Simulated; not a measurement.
## Glassy CaAl2SiO6 (160 atoms): from LDA to hybrid functionals

What does exact exchange change in glassy CaAl2SiO6 (160 atoms)?

Method: Kohn-Sham DFT, PBE, PAW (set soft_2), plane waves.

**Experiments to compare with.** A Ca0.33Al0.67Si0.33O2 glass plate was measured by high-energy x-ray diffraction at 20 K and the Si-O distance was fitted in the PDF (“Polyhedral units and network connectivity in calcium aluminosilicate glasses from high-energy x-ray diffraction”, 2000, arxiv:cond-mat/0007490): nearest Si–O distance 1.6 Å; nearest Al–O distance 1.75 Å; number of O about Al 3.95; nearest Ca–O distance 2.34 Å; number of O about Ca 5.3.

This is a report of a sequence of runs, with most program output left out.

## (1) The starting structure

The cell holds 160 atoms: 32 Al, 16 Ca, 96 O and 16 Si. Its edges and angles: a = 12.599 Å, b = 12.599 Å, c = 12.599 Å, α = 90.0°, β = 90.0°, γ = 90.0°. 160 atoms (32 Al, 16 Ca, 96 O, 16 Si) placed at random at 2.9 g/cm³, melted at 4500 K for 20 ps at fixed volume with the Morse and Coulomb pair potential with partial charges (Pedone, Malavasi, Menziani, Cormack and Segre, J. Phys. Chem. B 110, 11780 (2006)). Quenched from 4500 K to 300 K at 20 K/ps and fixed volume, held 5 ps.

What the set-up can't give: The quench rate of 20 K/ps is orders of magnitude faster than experiment, which tends to freeze in extra defects. The starting topology of bonds comes from the classical model, and needn't be the one that DFT or experiment would give. The Brillouin zone is sampled at Γ only, in a cell whose shortest periodic width is 13 Å.

## (2) Plane-wave single point

This run is the reference for what follows, at a cutoff of 420 eV.

Contents of input.yaml:

```yaml
crystal:
  lattice:
    - [12.5986, 0.0, 0.0]
    - [0.0, 12.5986, 0.0]
    - [0.0, 0.0, 12.5986]
  atoms:
    - { symbol: Al, position: [0.78385, 0.82443, 0.82247] }
    - { symbol: Al, position: [0.31551, 0.63503, 0.79234] }
    - { symbol: Al, position: [0.88939, 0.13568, 0.24024] }
    - { symbol: Al, position: [0.41823, 0.24451, 0.2419] }
    - { symbol: Al, position: [0.86191, 0.1382, 0.76397] }
    - { symbol: Al, position: [0.17794, 0.78415, 0.67079] }
    - { symbol: Al, position: [0.28415, 0.37545, 0.44509] }
    - { symbol: Al, position: [0.16421, 0.42197, 0.1446] }
    - { symbol: Al, position: [0.82584, 0.55921, 0.46712] }
    - { symbol: Al, position: [0.55435, 0.14155, 0.40306] }
    - { symbol: Al, position: [0.00448, 0.57289, 0.06673] }
    - { symbol: Al, position: [0.09951, 0.71388, 0.2681] }
    - { symbol: Al, position: [0.42658, 0.13386, 0.77771] }
    - { symbol: Al, position: [0.19913, 0.23394, 0.83714] }
    - { symbol: Al, position: [0.19903, 0.15899, 0.06928] }
    - { symbol: Al, position: [0.48434, 0.96298, 0.59903] }
    - { symbol: Al, position: [0.90087, 0.86888, 0.23483] }
    - { symbol: Al, position: [0.59305, 0.1525, 0.92118] }
    - { symbol: Al, position: [0.62767, 0.18734, 0.63013] }
    - { symbol: Al, position: [0.38359, 0.27416, 0.9816] }
    - { symbol: Al, position: [0.23828, 0.04092, 0.71729] }
    - { symbol: Al, position: [0.53574, 0.77118, 0.43612] }
    - { symbol: Al, position: [0.78334, 0.19131, 0.45819] }
    - { symbol: Al, position: [0.13406, 0.21064, 0.27753] }
    - { symbol: Al, position: [0.71607, 0.74644, 0.61316] }
    - { symbol: Al, position: [0.65266, 0.98913, 0.72629] }
    - { symbol: Al, position: [0.58847, 0.89561, 0.95139] }
    - { symbol: Al, position: [0.30379, 0.61547, 0.06304] }
    - { symbol: Al, position: [0.36361, 0.17157, 0.58675] }
    - { symbol: Al, position: [0.76449, 0.52646, 0.11078] }
    - { symbol: Al, position: [0.68474, 0.57586, 0.83721] }
    - { symbol: Al, position: [0.32475, 0.8503, 0.45961] }
    [... 122 atom lines left out ...]
    - { symbol: Si, position: [0.34489, 0.98578, 0.96392] }
    - { symbol: Si, position: [0.03932, 0.39627, 0.917] }
    - { symbol: Si, position: [0.92673, 0.02198, 0.55256] }
    - { symbol: Si, position: [0.29355, 0.02354, 0.26859] }
    - { symbol: Si, position: [0.67554, 0.43838, 0.62677] }
    - { symbol: Si, position: [0.96728, 0.80058, 0.98874] }
kpoints:
  mp_grid: { grid: [1, 1, 1] }
hamiltonian:
  xc: pbe
scf:
  occupations: { method: fermi_dirac, width: 0.025 }
output:
  forces: true
  stress: true
  populations: true
  dos:
    method: { smearing: { sigma: 0.08 } }
    de: 0.1
    projected: { site_lists: { Al: [Al], Ca: [Ca], O: [O], Si: [Si] } }
  eigenvalues: true
  write_density: true
  write_potential: true
  volumetric_format: npy
```

Run with:

```sh
$ dft run input.yaml --threads 6 --pin off --max-ram 102400MiB --backend cuda --events-out ev --progress --plain --runs-dir out
```

Elapsed: 4.9 s, on 1 × NVIDIA H100 80GB HBM3 with 6 threads of AMD EPYC 7R13 (Zen 3), shared host; peak memory 1.3 GiB.

That memory is the host's; the program planned up to 5.8 GiB on the GPU.

The run gave:

```yaml
free_energy: -111127.6285 eV
free_energy_per_atom: -694.5477 eV/atom
scf_cycles: 10
pressure: 5.523 GPa
r_m_s_force_component: 1.234 eV/Å
longest_force: 5.445 eV/Å
fermi_energy: 6.997 eV
spacing_of_highest_filled_and_lowest_empty_level: 3.131 eV
spilling_of_the_projection: 0.01198
```

The r.m.s. force component of 1.2 eV/Å and the pressure of 5.5 GPa set the scale for the differences below.

## (3) Functional HSE06

HSE06 mixes in a quarter of exact exchange at short range, which counters self-interaction, at a higher cost.

This step: Kohn-Sham DFT, HSE06, PAW (set soft_2), plane waves.

Edit input.yaml of step 2 so:

```diff
@@ -10,3 +10,3 @@
 hamiltonian:
-  xc: pbe
+  xc: hse06
 scf:
@@ -22,4 +22 @@
   eigenvalues: true
-  write_density: true
-  write_potential: true
-  volumetric_format: npy
```

Elapsed: 93 s, on 1 × NVIDIA H100 80GB HBM3 with 6 threads; peak memory 6.9 GiB; 6.7 min of CPU time.

That memory is the host's; the program planned up to 7 GiB on the GPU.

The program notes that the exchange threshold is loose for the stress and the SCF threshold is loose for the stress.

Forces differ from the reference by 143 meV/Å r.m.s., 12 % of their size; the pressure by -4.6 GPa and the gap by +1.5 eV. It took 93 s and 17 cycles; the reference's time can't be set against it, since the two runs asked for unlike analyses.

Numbers from this run:

- free energy: -111152.5945 eV
- free energy per atom: -694.7037 eV/atom
- SCF cycles: 17
- pressure: 0.963 GPa
- r.m.s. force component: 1.2 eV/Å
- longest force: 5.349 eV/Å
- Fermi energy: 6.627 eV
- gap (highest filled to lowest empty level): 4.674 eV
- spilling of the projection: 0.01164

Length of the force by element and coordination:

```csv
element,coordination,atoms,mean length of the force (eV/Å),spread,least,most
Al,all,32,2.04,0.727,0.569,3.96
Al,4,27,2.06,0.746,0.569,3.96
Al,5,2,1.35,0.428,0.922,1.78
Al,6,3,2.28,0.349,1.96,2.76
Ca,all,16,1.12,0.356,0.444,1.84
Ca,5,3,0.939,0.100,0.798,1.02
Ca,6,12,1.18,0.387,0.444,1.84
Ca,7,1,0.885,0,0.885,0.885
O,all,96,1.71,0.838,0.382,4.85
O,2,17,1.82,0.719,0.689,3.41
O,3,56,1.65,0.818,0.382,4.85
O,4,23,1.76,0.951,0.394,4.42
Si,all,16,2.99,1.32,0.718,5.35
```

Löwdin charges by element and coordination (they lack the spilled electrons, 0.065 e an atom on average):

```
element  coordination  atoms  mean charge (e)  spread   least    most
     Al           all     32             1.33  0.0499    1.24    1.43
     Al             4     27             1.33  0.0527    1.24    1.43
     Al             5      2             1.36  0.0314    1.33    1.39
     Al             6      3             1.32  0.0121    1.30    1.33
     Ca           all     16             1.81  0.0144    1.78    1.83
     Ca             5      3             1.81  0.0062    1.81    1.82
     Ca             6     12             1.81   0.016    1.78    1.83
     Ca             7      1             1.82       0    1.82    1.82
      O           all     96           -0.933  0.0818   -1.18  -0.818
      O             2     17           -0.875  0.0276  -0.950  -0.818
      O             3     56           -0.925  0.0717   -1.14  -0.823
      O             4     23           -0.994  0.0923   -1.18  -0.847
     Si           all     16             1.77  0.0247    1.73    1.81
```

Density of states as counts of states in windows of 1 eV (from the Fermi level), total and the larger projections:

```
from (eV)  to (eV)  total    O p  Al p
      -14      -13    0.0    0.0   0.0
      -13      -12    3.3    2.3   0.0
      -12      -11   10.7    7.4   0.2
      -11      -10   16.5   11.9   0.5
      -10       -9   35.6   27.4   1.3
       -9       -8   50.4   39.7   3.0
       -8       -7   65.5   53.7   4.9
       -7       -6   90.2   78.6   4.7
       -6       -5   97.7   89.1   3.2
       -5       -4  107.8  101.4   2.0
       -4       -3   76.2   72.5   1.0
       -3       -2   22.1   21.1   0.4
       -2        2    0.0    0.0   0.0
        2        3    3.7    0.2   0.4
        3        4   13.0    0.8   1.7
        4        5   43.5    2.4   5.7
```

The curve was stored every 0.100 eV, coarse against its broadening of 0.08 eV, so these counts are rough.

Between -26 and -14 eV lie 288 more states.

The levels nearest the highest filled one (over half full), pooled over k-points and spins:

| level less the highest filled one (eV) | occupation |
| --- | --- |
| -0.326 | 2 |
| -0.187 | 2 |
| -0.158 | 2 |
| -0.133 | 2 |
| -0.069 | 2 |
| 0 | 2 |
| 4.67 | 0 |
| 5.32 | 0 |
| 5.61 | 0 |
| 5.91 | 0 |
| 5.96 | 0 |
| 6.15 | 0 |

## (4) Functional r2SCAN (500 eV)

The meta-GGA r2SCAN uses the kinetic energy density as well as the density and its gradient. Besides, the cutoff goes from 420 to 500 eV.

This step: Kohn-Sham DFT, r2SCAN, PAW (set soft_2), plane waves.

Edit input.yaml of step 3 so:

```diff
@@ -10,3 +10,3 @@
 hamiltonian:
-  xc: hse06
+  xc: r2scan
 scf:
```

The job ended after 6 s (1 × NVIDIA H100 80GB HBM3 with 6 threads; peak memory 1.6 GiB).

That memory is the host's; the program planned up to 6.9 GiB on the GPU.

Forces differ from the reference by 116 meV/Å r.m.s., 9.4 % of their size; the pressure by -4.6 GPa and the gap by +0.50 eV.

## (5) Functional LDA

LDA has no gradient correction and tends to overbind.

This step: Kohn-Sham DFT, LDA, PAW (set soft_2), plane waves.

Edit input.yaml of step 4 so:

```diff
@@ -10,3 +10,3 @@
 hamiltonian:
-  xc: r2scan
+  xc: lda
 scf:
```

Wall time 3.8 s (1 × NVIDIA H100 80GB HBM3 with 6 threads); peak memory 1.3 GiB.

That memory is the host's; the program planned up to 5.8 GiB on the GPU.

Forces differ from the reference by 127 meV/Å r.m.s., 10 % of their size; the pressure by -8.0 GPa and the gap by -0.17 eV.

## (6) Functional PBE0

PBE0 mixes in a quarter of exact exchange at all ranges.

This step: Kohn-Sham DFT, PBE0, PAW (set soft_2), plane waves.

Edit input.yaml of step 5 so:

```diff
@@ -10,3 +10,3 @@
 hamiltonian:
-  xc: lda
+  xc: pbe0
 scf:
```

Run time: 98 s. Hardware: 1 × NVIDIA H100 80GB HBM3 with 6 threads; peak memory 6.9 GiB; 7.1 min of CPU time.

That memory is the host's; the program planned up to 7 GiB on the GPU.

Forces differ from the reference by 145 meV/Å r.m.s., 12 % of their size; the pressure by -4.7 GPa and the gap by +2.3 eV. It took 98 s and 18 cycles; the reference's time can't be set against it, since the two runs asked for unlike analyses.

## (7) Functional PBEsol

PBEsol restores the gradient expansion of exchange for slowly varying densities and usually gives shorter bonds in solids than PBE.

This step: Kohn-Sham DFT, PBEsol, PAW (set soft_2), plane waves.

Edit input.yaml of step 6 so:

```diff
@@ -10,3 +10,3 @@
 hamiltonian:
-  xc: pbe0
+  xc: pbesol
 scf:
```

The job ended after 6.1 s (1 × NVIDIA H100 80GB HBM3 with 6 threads; peak memory 1.3 GiB).

That memory is the host's; the program planned up to 5.8 GiB on the GPU.

Forces differ from the reference by 39 meV/Å r.m.s., 3.2 % of their size; the pressure by -3.4 GPa and the gap by -0.091 eV.

## (8) Functional B3LYP

B3LYP mixes in a fifth of exact exchange at all ranges, with LYP correlation.

This step: Kohn-Sham DFT, B3LYP, PAW (set soft_2), plane waves.

Edit input.yaml of step 7 so:

```diff
@@ -10,3 +10,3 @@
 hamiltonian:
-  xc: pbesol
+  xc: b3lyp
 scf:
```

Elapsed: 1.7 min, on 1 × NVIDIA H100 80GB HBM3 with 6 threads; peak memory 6.9 GiB; 7.4 min of CPU time.

That memory is the host's; the program planned up to 7 GiB on the GPU.

Forces differ from the reference by 146 meV/Å r.m.s., 12 % of their size; the pressure by -2.6 GPa and the gap by +1.9 eV. It took 1.7 min and 17 cycles; the reference's time can't be set against it, since the two runs asked for unlike analyses.

## (9) Other settings

Changed here: scf.occupations.method = "tetrahedron" and scf.occupations.width removed.

This step: Kohn-Sham DFT, PBE, PAW (set soft_2), plane waves.

input.yaml, the sections that differ from step 8:

```yaml
hamiltonian:
  xc: pbe
scf:
  occupations: { method: tetrahedron }
output:
  forces: true
  stress: true
  populations: true
  dos:
    method: { smearing: { sigma: 0.1 } }
    de: 0.1
    projected: { site_lists: { Al: [Al], Ca: [Ca], O: [O], Si: [Si] } }
  eigenvalues: true
# crystal, kpoints: as in step 8
```

Run time: 5.9 s. Hardware: 1 × NVIDIA H100 80GB HBM3 with 6 threads; peak memory 1.3 GiB; 8.3 s of CPU time.

That memory is the host's; the program planned up to 5.8 GiB on the GPU.

Notices of the run: tetrahedra set aside.

The program set the tetrahedra aside and kept another filling, so they aren't tested. Forces differ from the reference by 0.001 meV/Å r.m.s., 0 % of their size. The change had no effect here: energy, forces and cycles are those of the reference.

## (10) What each setting buys

Each row is set against the plane-wave reference (Kohn-Sham DFT, PBE, PAW (set soft_2), plane waves; r.m.s. force component 1.23 eV/Å). Energies are set beside the reference only for runs with its functional, potentials and electron count. Times are for 1 × NVIDIA H100 80GB HBM3 with 6 threads of AMD EPYC 7R13 (Zen 3), shared host. The reference's time includes grids, which some other runs skip.

```csv
run,"Δ force, r.m.s. (meV/Å)",share of r.m.s. force (%),Δ energy (meV/atom),Δ pressure (GPa),Δ gap (eV),cycles,time,host memory (GiB),planned on the GPU (GiB)
reference,-,-,-,-,-,10,4.9 s,1.3,5.8
functional HSE06,143,11.6,-,-4.56,1.54,17,93 s,6.9,7
functional r2SCAN (500 eV),116,9.38,-,-4.56,0.505,10,6 s,1.6,6.9
functional LDA,127,10.3,-,-8.01,-0.167,10,3.8 s,1.3,5.8
functional PBE0,145,11.8,-,-4.66,2.29,18,98 s,6.9,7
functional PBEsol,39.2,3.17,-,-3.42,-0.0907,10,6.1 s,1.3,5.8
functional B3LYP,146,11.8,-,-2.57,1.92,17,1.7 min,6.9,7
scf.occupations.method = "tetrahedron" and scf.occupations.width removed,0.001,0,0,0,0,10,5.9 s,1.3,5.8
```

## (11) What the reference run shows

With the settings judged, the reference run is read for its physics.

Neighbours are counted within 2.33 Å (O-Al), 2.98 Å (O-Ca), 2.12 Å (O-Si).

Length of the force by element and coordination:

```csv
element,coordination,atoms,mean length of the force (eV/Å),spread,least,most
Al,all,32,1.99,0.696,0.722,3.86
Al,4,27,2.00,0.711,0.722,3.86
Al,5,2,1.35,0.490,0.857,1.84
Al,6,3,2.26,0.325,1.94,2.70
Ca,all,16,1.07,0.344,0.444,1.78
Ca,5,3,0.883,0.0988,0.743,0.955
Ca,6,12,1.14,0.369,0.444,1.78
Ca,7,1,0.809,0,0.809,0.809
O,all,96,1.84,0.902,0.286,5.44
O,2,17,1.99,0.748,0.633,3.60
O,3,56,1.77,0.896,0.514,5.44
O,4,23,1.87,1.00,0.286,4.68
Si,all,16,2.97,1.29,0.786,5.28
```

Löwdin charges by element and coordination (they lack the spilled electrons, 0.067 e an atom on average):

| element | coordination | atoms | mean charge (e) | spread | least | most |
| --- | --- | --- | --- | --- | --- | --- |
| Al | all | 32 | 1.28 | 0.0506 | 1.18 | 1.38 |
| Al | 4 | 27 | 1.28 | 0.0537 | 1.18 | 1.38 |
| Al | 5 | 2 | 1.30 | 0.0308 | 1.27 | 1.33 |
| Al | 6 | 3 | 1.26 | 0.0115 | 1.25 | 1.28 |
| Ca | all | 16 | 1.80 | 0.0151 | 1.77 | 1.82 |
| Ca | 5 | 3 | 1.80 | 0.0069 | 1.79 | 1.81 |
| Ca | 6 | 12 | 1.80 | 0.0168 | 1.77 | 1.82 |
| Ca | 7 | 1 | 1.81 | 0 | 1.81 | 1.81 |
| O | all | 96 | -0.899 | 0.0787 | -1.14 | -0.787 |
| O | 2 | 17 | -0.843 | 0.0265 | -0.915 | -0.787 |
| O | 3 | 56 | -0.892 | 0.0687 | -1.09 | -0.793 |
| O | 4 | 23 | -0.959 | 0.0882 | -1.14 | -0.816 |
| Si | all | 16 | 1.71 | 0.0252 | 1.67 | 1.75 |

States in the cell by windows of 1 eV, zero at the Fermi level; the larger projections on atomic orbitals stand beside the total:

```csv
from (eV),to (eV),total,O p,Al p
-14,-11,0.0,0.0,0.0
-11,-10,10.7,7.2,0.2
-10,-9,15.8,11.1,0.4
-9,-8,32.1,24.2,1.1
-8,-7,51.6,40.1,3.0
-7,-6,65.6,52.9,5.2
-6,-5,95.8,82.5,5.3
-5,-4,104.1,94.5,3.5
-4,-3,113.4,106.4,2.1
-3,-2,71.1,67.5,1.0
-2,-1,16.0,15.2,0.3
-1,1,0.0,0.0,0.0
1,2,2.0,0.1,0.1
2,3,13.9,1.0,1.6
3,4,50.1,2.9,5.5
4,5,76.3,4.0,8.6
```

The curve was stored every 0.10 eV, coarse against its broadening of 0.08 eV, so these counts are rough.

Between -26 and -14 eV lie 288 more states.

The levels nearest the highest filled one (over half full), pooled over k-points and spins:

```csv
level less the highest filled one (eV),occupation
-0.257,2
-0.173,2
-0.109,2
-0.0826,2
-0.0317,2
0,2
3.13,0
3.73,0
3.94,0
4.27,0
4.31,0
4.41,0
```

Valence density in the bc plane at fractional x = 0.086, with atoms of Al and Ca and O and Si within 0.2 Å of it. It is the smooth field of the valence electrons, not physical close to the nuclei.

Ten steps, logarithmic in the rise over the least value, from '0' (0.0 e/Å³) to '9' (6.6 e/Å³), each cell a mean:
```
01356642111223566431000111358985310
00122211112333333210000001358986310
21111111113566432100000000235653223
53334421124677531100000000011211245
54456642123565421000000000000011346
32356532111232210000000011000112233
11123221000111210000012333211123332
00001111222223332000135786421122221
00000124676433332100137998531111110
01122236898632221000135786421000000
12344345787521111000012333210000000
24566434443211122210001111110000001
23555433321001344322222211100000112
43222233321001344433456431100013566
74111123321001233224688742111125899
74111122221012455434577642222225899
32112233321125788642334322333222455
12222333321136899632233311233211111
12222233322124676422467642222100000
01111112222212333223689853110000000
00011111122211222223578742100000000
00234432111112455432344321000000000
01479863110013699752221110011110000
02489974111124799852111111134543100
```
Columns run along b (12.6 Å), rows up along c (12.6 Å). Atoms in or near the plane, at fractional coordinates: Al at (0.71, 0.27), Ca at (0.96, 0.37), O at (0.13, 0.03), O at (0.84, 0.95), O at (0.68, 0.64), O at (0.44, 0.27), O at (0.45, 0.03), Si at (0.50, 0.38).

Electrostatic potential energy in the bc plane at fractional x = 0.086, with atoms of Al and Ca and O and Si within 0.2 Å of it. With pseudopotentials it is smooth inside the atoms' cores, unlike the true potential.

Values in eV, 13 rows by 16 columns, each cell a mean:
```
  9   8   4   9   9  -1 -16  -4   8   9  11  10  -2 -33   0   9
  1   9  10   9   8  -9 -16   1   9  10  11  10   8   1   6  -2
 -3   5   3  10   9   1   5   9  10  10  11  10   9   9   6  -7
  8  10  11  11  10   7   4   6   9  10  10   8   7   8   9   8
 11  10  10   7  -3   4  -1   4   8  11 -15 -23   6   7  11  11
 10   6 -10 -14 -24   5   7   8   9  10   6   3   8   9  10  10
  7  -2 -18 -11   8  11  10   7   6   8   7   5   5   7   7   6
 -5   7   7   7  10  10   6 -18 -25  -7  -6   6   6   5  -8 -24
 -9   7   4  -1   5   9   2 -22 -23  -5  -9  -3   2   6 -11 -30
  7   9   0  -9   0   9 -16 -24   7   9  -3  -3  -5   8   6   4
 11  11   8   6   8   8   2   3  10  -5 -23   1   6  10  10  10
 11  10   6   9  10   8   2  -1   5   3   3  11  11  11  11  11
 11 -10 -27   7  10   9  -7 -32   0   4   9  11   9   6  11  11
```
Columns run along b (12.6 Å; values clipped at the 3rd and 97th percentile), rows up along c (12.6 Å). Atoms in or near the plane, at fractional coordinates: Al at (0.71, 0.27), Ca at (0.96, 0.37), O at (0.13, 0.03), O at (0.84, 0.95), O at (0.68, 0.64), O at (0.44, 0.27), O at (0.45, 0.03), Si at (0.50, 0.38).

Mean Löwdin charges: Al +1.28, Ca +1.80, O -0.90, Si +1.71 e (they miss 1.2 % of the electrons, so they add up to more than the cell's charge).

[end of part 1 of 2]

[Logs are printed without paths, hosts, clocks, repeated set-up lines and the standing remarks that a program may print on its own settings, such as how far it seeks lower states.]

[Hosts, paths, dates, database ids (printed as entryN), source tags and the programs' standing remarks are cut or masked in the printed files.]
